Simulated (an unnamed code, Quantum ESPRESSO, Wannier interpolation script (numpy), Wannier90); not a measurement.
# W: cost and accuracy of the Hall conductivities, part 2 of 2

Cheaper and tighter settings are run for W. Which results move, and what do they cost?

unnamed code; PBE, plane waves, spinors with spin–orbit coupling; Wannier interpolation.

So far, spin Hall conductivity: step 4 (interpolation on dense meshes) -781; step 7 (Berry-phase sums) -811.

**8. The state with spin–orbit coupling, the unnamed code**

Level of this step: PBE plane-wave DFT on spinors with spin-orbit coupling, norm-conserving fully relativistic potentials (unnamed code).

The chain is run anew with the cutoff, the self-consistent mesh, the Wannier mesh and the top of the frozen window raised together, so their effects aren't told apart.

Input file input.yaml:

```yaml
crystal:
  lattice:
    - [-1.582345, 1.582345, 1.582345]
    - [1.582345, -1.582345, 1.582345]
    - [1.582345, 1.582345, -1.582345]
  atoms:
    - { symbol: W, position: [0.0, 0.0, 0.0] }
kpoints:
  mp_grid: { grid: [12, 12, 12] }
  band_path:
    path:
      - [0.0, 0.0, 0.0]
      - [0.5, -0.5, 0.5]
      - [0.0, 0.0, 0.5]
      - [0.0, 0.0, 0.0]
      - [0.25, 0.25, 0.25]
      - [0.5, -0.5, 0.5]
    npoints: 15
scf:
  occupations: { method: fermi_dirac, width: 0.05 }
  n_extra_bands: 14
  max_iter: 120
hamiltonian:
  xc: pbe
  pseudopotentials: { kind: nc_fr }
magnetization:
  noncollinear: true
  spin_orbit: true
basis:
  ecutwfc: 1010.0
output:
  write_bands: true
  eigenvalues: true
checkpoint:
  write: ck
```

Run with:

```sh
$ dft run input.yaml --threads 4 --pin off --max-ram 8192MiB --backend cpu --events-out ev --progress --plain --runs-dir out
```

Numbers of over 12 decimals in the logs are rounded to 6 here.

The program printed:

```text
[...]
Crystal: 1 atoms, lattice volume = 15.848 Å³
Basis set: ecut = 1010 eV, 1157 PW (Γ)
Bands: 28, of which v1, the nominal top of the filled ones, is band 14 counted from 1 (13 counted from 0)
Symmetry: 48 space group operations + 48 with time reversal
[...]
k-points: 72 of 1728
Projection manifold: j_resolved (fully-relativistic pseudo-atomic orbitals)
[...]
k-point 0: bands = [... 10 lower, 21.1395, 21.1395, 21.1395, 21.1395, 21.6500, 21.6500, 24.8873, 24.8873, ... 10 higher]
  k-point 1: bands = [... 10 lower, 21.0145, 21.0145, 21.1990, 21.1990, 21.7862, 21.7862, 24.5825, 24.5825, ... 10 higher]
  k-point 2: bands = [... 10 lower, 20.5798, 20.5798, 20.9725, 20.9725, 22.6392, 22.6392, 24.1700, 24.1700, ... 10 higher]
  k-point 71: bands = [... 10 lower, 16.7193, 16.7193, 27.5199, 27.5199, 27.5199, 27.5199, 28.2447, 28.2447, ... 10 higher]
[key lines of the parts left out:]
SCF converged after 6 iterations
Magnetization: |M| = 0.0000 μB,  M = (+0.0000, +0.0000, +0.0000) μB
Free energy (F): -2068.104003 eV
Fermi energy:    22.475945 eV
```

Wall time 12 s (4 threads of Arm Neoverse N1, shared host); peak memory 0.46 GiB; 47 s of CPU time.

This step gave:

```
Fermi energy : 22.48 eV
```

The run, held to time reversal, converged; its Fermi energy lies at 22.48 eV on this program's zero.

Against the run before, the free energy moves by 0.38 meV an atom.

**9. Wannier functions**

The Wannier step is made anew for this run.

Trial orbitals: W 6s, W 6p and W 5d (18 spinor functions). The windows are counted from the Fermi energy of the run before: outer to 39.4 eV above it, frozen to 4.0 eV.

input.yaml, the sections that differ from step 8:

```yaml
kpoints:
  mp_grid: { grid: [12, 12, 12] }
checkpoint:
  read: ck
  post_process_only: true
output:
  wannier:
    kmesh: [8, 8, 8]
    projections:
      - { species: W, l: s, shell: 6 }
      - { species: W, l: p, shell: 6 }
      - { species: W, l: d, shell: 5 }
    seedname: w
    disentanglement: { window: [12.78, 61.91], frozen_window: [12.78, 26.48] }
# crystal, scf, hamiltonian, magnetization, basis: as in step 8
```

The program printed:

```text
W: the file doesn't list 6p, so it is added from the neutral free atom
[...]
Crystal: 1 atoms, lattice volume = 15.848 Å³
Basis set: ecut = 1010 eV, 1157 PW (Γ)
Bands: 28, of which v1, the nominal top of the filled ones, is band 14 counted from 1 (13 counted from 0)
Symmetry: 48 space group operations + 48 with time reversal
[...]
k-points: 72 of 1728
[...]
--- Band table (eV; the first three rows and the last of 72) ---
  k-point 0: bands = [... 10 lower, 21.1395, 21.1395, 21.1395, 21.1395, 21.6500, 21.6500, 24.8873, 24.8873, ... 10 higher]
  k-point 1: bands = [... 10 lower, 21.0145, 21.0145, 21.1990, 21.1990, 21.7862, 21.7862, 24.5825, 24.5825, ... 10 higher]
  k-point 2: bands = [... 10 lower, 20.5798, 20.5798, 20.9725, 20.9725, 22.6392, 22.6392, 24.1700, 24.1700, ... 10 higher]
  k-point 71: bands = [... 10 lower, 16.7193, 16.7193, 27.5199, 27.5199, 27.5199, 27.5199, 28.2447, 28.2447, ... 10 higher]
[key lines of the parts left out:]
Magnetization: |M| = 0.0000 μB,  M = (+0.0000, +0.0000, +0.0000) μB
Free energy (F): -2068.104003 eV
Fermi energy:    22.475945 eV
```

It took 60 s on 4 threads; peak memory 2 GiB.

The run warns that some states missed the solver's threshold; the test on the path below shows whether that reached the model.

The run wrote the overlaps, projections and energies for the next step.

**10. Berry-phase sums**

The script again builds its own model from the overlaps and sums it.

Input file berry.in:

```
seed = w
model = projections
fermi_energy = 22.47594
temperature = 300
threads = 4
electrons = 6
meshes = 40 40 40  96 96 96  144 144 144
reduce_mesh = true
outer_window = 12.78 58.89
frozen_window = 12.78 26.48
subspace_iterations = 15
spread_steps = 150
start = atomic
l_leaves_out = 2  # p shells of the metals
broadening = 0.1
bands_file = bands.tsv
path = 0 0 0  0.5 -0.5 0.5  0 -0 0.5  0 0 0  0.25 0.25 0.25  0.5 -0.5 0.5
check_window = 1.5
```

Run with:

```sh
$ python berry.py berry.in
```

The program printed:

```text
Wannier interpolation of Berry-phase quantities

 bands 44, functions 18, k-points 512 (8 8 8), neighbours 12
 states in the outer window: 26 to 34; frozen: 4 to 12
 subspace: Omega_I = 18.7432 A^2 after 15 iterations; least singular value of the projections 3.27e-02; spread descent 17 steps; share on the trial orbitals 0.9884
 total spread 30.4951 A^2
   n      centre (A)                     spread (A^2)
   1    0.0000    0.0000    0.0000     1.9772
   2    0.0000    0.0000    0.0000     1.9772
   3    0.0000    0.0000    0.0000     2.6108
   4    0.0000    0.0000    0.0000     2.6108
   5    0.0000    0.0000    0.0000     2.6109
   6    0.0000    0.0000    0.0000     2.6109
[...]
sums are averaged over 96 operations of the point group (48 with time reversal)
 Fermi level of the model for 6 electrons at 300 K: 22.5798 eV (+104 meV from the typed one)

 bands on the path within 1.5 eV of the Fermi level: miss against the run's own, r.m.s. 3.1 meV, largest 12 meV (308 levels)
 model ready after 29 s

 anomalous Hall conductivity at the Fermi level (S/cm)
   mesh            T = 0: yz          zx          xy    |  T: yz          zx          xy       seconds   points summed
   40   40   40          0.0         0.0         0.0  |         0.0         0.0         0.0      18.6     64000
   96   96   96          0.0         0.0         0.0  |         0.0         0.0         0.0      10.8     36864
  144  144  144          0.0         0.0         0.0  |         0.0         0.0         0.0      29.2     99840
 mesh 40 40 40: spin Hall z:xy x:yz y:zx    -817.9    -817.9    -817.9; orbital    4484.1    4484.1    4484.1; Nernst   0.000   0.000   0.000
 mesh 96 96 96: spin Hall z:xy x:yz y:zx    -821.1    -821.1    -821.1; orbital    4482.1    4482.1    4482.1; Nernst   0.000   0.000   0.000
 mesh 144 144 144: spin Hall z:xy x:yz y:zx    -820.4    -820.4    -820.4; orbital    4482.8    4482.8    4482.8; Nernst   0.000   0.000   0.000
 largest part removed by the averaging on the shifted mesh 40 40 40 (noise of model and mesh): ahc 0, shc 1, ohc 20

 at the Fermi level, T = 300 K: states below 6.000, density of states 0.379 /eV a cell
[...]
plasma energies xx yy zz (eV):    6.914    6.914    6.914
[...]
spin Hall conductivity ((hbar/e) S/cm); rows current, columns field
   x         0.0        0.0        0.0
             0.0        0.0     -820.4
             0.0      820.4        0.0
   y         0.0        0.0      820.4
             0.0        0.0        0.0
          -820.4        0.0        0.0
   z         0.0     -820.4        0.0
           820.4        0.0        0.0
             0.0        0.0        0.0
 orbital (atom-centred) Hall conductivity ((hbar/e) S/cm); rows current, columns field
   x         0.0        0.0        0.0
             0.0        0.0     4482.8
             0.0    -4482.8        0.0
   y         0.0        0.0    -4482.8
             0.0        0.0        0.0
          4482.8        0.0        0.0
   z         0.0     4482.8        0.0
         -4482.8        0.0        0.0
             0.0        0.0        0.0
[...]
done after 88 s
```

Wall time 89 s (4 threads); peak memory 0.92 GiB; 4.6 min of CPU time.

Counting electrons on the dense mesh moves the Fermi energy by +104 meV from the typed one; the mesh and smearing of the self-consistent run and the miss of the model all enter. All sums of the script use the moved value.

The model follows the run's bands within 1.5 eV of the Fermi energy to 3.1 meV r.m.s. and 12 meV at worst, inside the 50 and 400 meV that were set as limits.

On the meshes from coarse to fine the spin Hall component z:xy at 300 K reads -818, -821 and -820 (hbar/e) S/cm. The last step changes it by under 1 %, so at the Fermi energy the sum has settled for this model.

**11. Trends**

| run | spin Hall conductivity ((hbar/e) S/cm) | miss along the path near the Fermi energy, r.m.s. (eV) | core-minutes |
| --- | --- | --- | --- |
| 700 eV, SCF 8×8×8, Wannier 5×5×5 | -781 | 0.0467 | 5.5 |
| 810 eV, SCF 9×9×9, Wannier 6×6×6 | -811 | 0.0119 | 6.9 |
| 1010 eV, SCF 12×12×12, Wannier 8×8×8 | -820 | 0.00312 | 11 |

The runs together, line z:xy. Spin Hall conductivity, z:xy against shift of the Fermi energy, zero at the neutral filling; values in (hbar/e) S/cm:

| shift of the Fermi energy (eV) | 700 eV, SCF 8×8×8, Wannier 5×5×5 | 810 eV, SCF 9×9×9, Wannier 6×6×6 | 1010 eV, SCF 12×12×12, Wannier 8×8×8 |
| --- | --- | --- | --- |
| -1.50 | -604 | -568 | -563 |
| -1.40 | -745 | -708 | -705 |
| -1.35 | -790 | -761 | -757 |
| -1.25 | -877 | -857 | -856 |
| -1.20 | -916 | -898 | -898 |
| -1.10 | -984 | -967 | -970 |
| -1.00 | -1044 | -1027 | -1032 |
| -0.95 | -1069 | -1054 | -1060 |
| -0.85 | -1095 | -1086 | -1095 |
| -0.75 | -1078 | -1074 | -1088 |
| -0.70 | -1060 | -1058 | -1073 |
| -0.60 | -1023 | -1023 | -1038 |
| -0.55 | -1005 | -1006 | -1022 |
| -0.45 | -968 | -973 | -989 |
| -0.35 | -928 | -938 | -953 |
| -0.30 | -907 | -920 | -934 |
| -0.20 | -866 | -884 | -897 |
| -0.10 | -824 | -848 | -860 |
| -0.05 | -803 | -829 | -840 |
| 0.00 | -781 | -811 | -820 |
| 0.05 | -759 | -794 | -802 |
| 0.10 | -736 | -777 | -782 |
| 0.20 | -686 | -738 | -734 |
| 0.30 | -627 | -683 | -670 |
| 0.35 | -598 | -652 | -636 |
| 0.45 | -547 | -593 | -574 |
| 0.55 | -504 | -542 | -522 |
| 0.60 | -484 | -519 | -498 |
| 0.70 | -450 | -479 | -457 |
| 0.75 | -435 | -460 | -438 |
| 0.85 | -408 | -428 | -406 |
| 0.95 | -386 | -400 | -378 |
| 1.00 | -376 | -388 | -365 |
| 1.10 | -358 | -365 | -343 |
| 1.20 | -341 | -346 | -323 |
| 1.25 | -334 | -337 | -314 |
| 1.35 | -317 | -318 | -296 |
| 1.40 | -308 | -310 | -288 |
| 1.50 | -289 | -288 | -266 |

**12. Summary of results**

| Property | Result |
| --- | --- |
| spin Hall conductivity z:xy, 700 eV, SCF 8×8×8, Wannier 5×5×5 | -781 (hbar/e) S/cm |
| spin Hall conductivity z:xy, 810 eV, SCF 9×9×9, Wannier 6×6×6 | -811 (hbar/e) S/cm |
| spin Hall conductivity z:xy, 1010 eV, SCF 12×12×12, Wannier 8×8×8 | -820 (hbar/e) S/cm |

**Reading.** From the first to the last of the runs compared the spin Hall conductivity goes from -781 to -820 (hbar/e) S/cm, at 1.9 times the cost; the last two runs agree within 2 %. Only the intrinsic part is computed; wherever there are carriers, scattering adds side-jump and skew parts of either sign.

[Logs and program files are shortened in this print: banners, set-up blocks, solver, clock and traceback lines can be left out without a mark of their own.]

[Logs are printed without paths, hosts, clocks, repeated set-up lines and the standing remarks that a program may print on its own settings, such as how far it seeks lower states.]

[Hosts, paths, dates, database ids (printed as entryN), source tags and the programs' standing remarks are cut or masked in the printed files.]

[Where a cell is said to come from a database of computed structures, the database is the Materials Project.]

[Lattice constants of own cells that a recipe calls measured were typed without a cited source.]

[This study's Quantum ESPRESSO runs used version 7.5.]
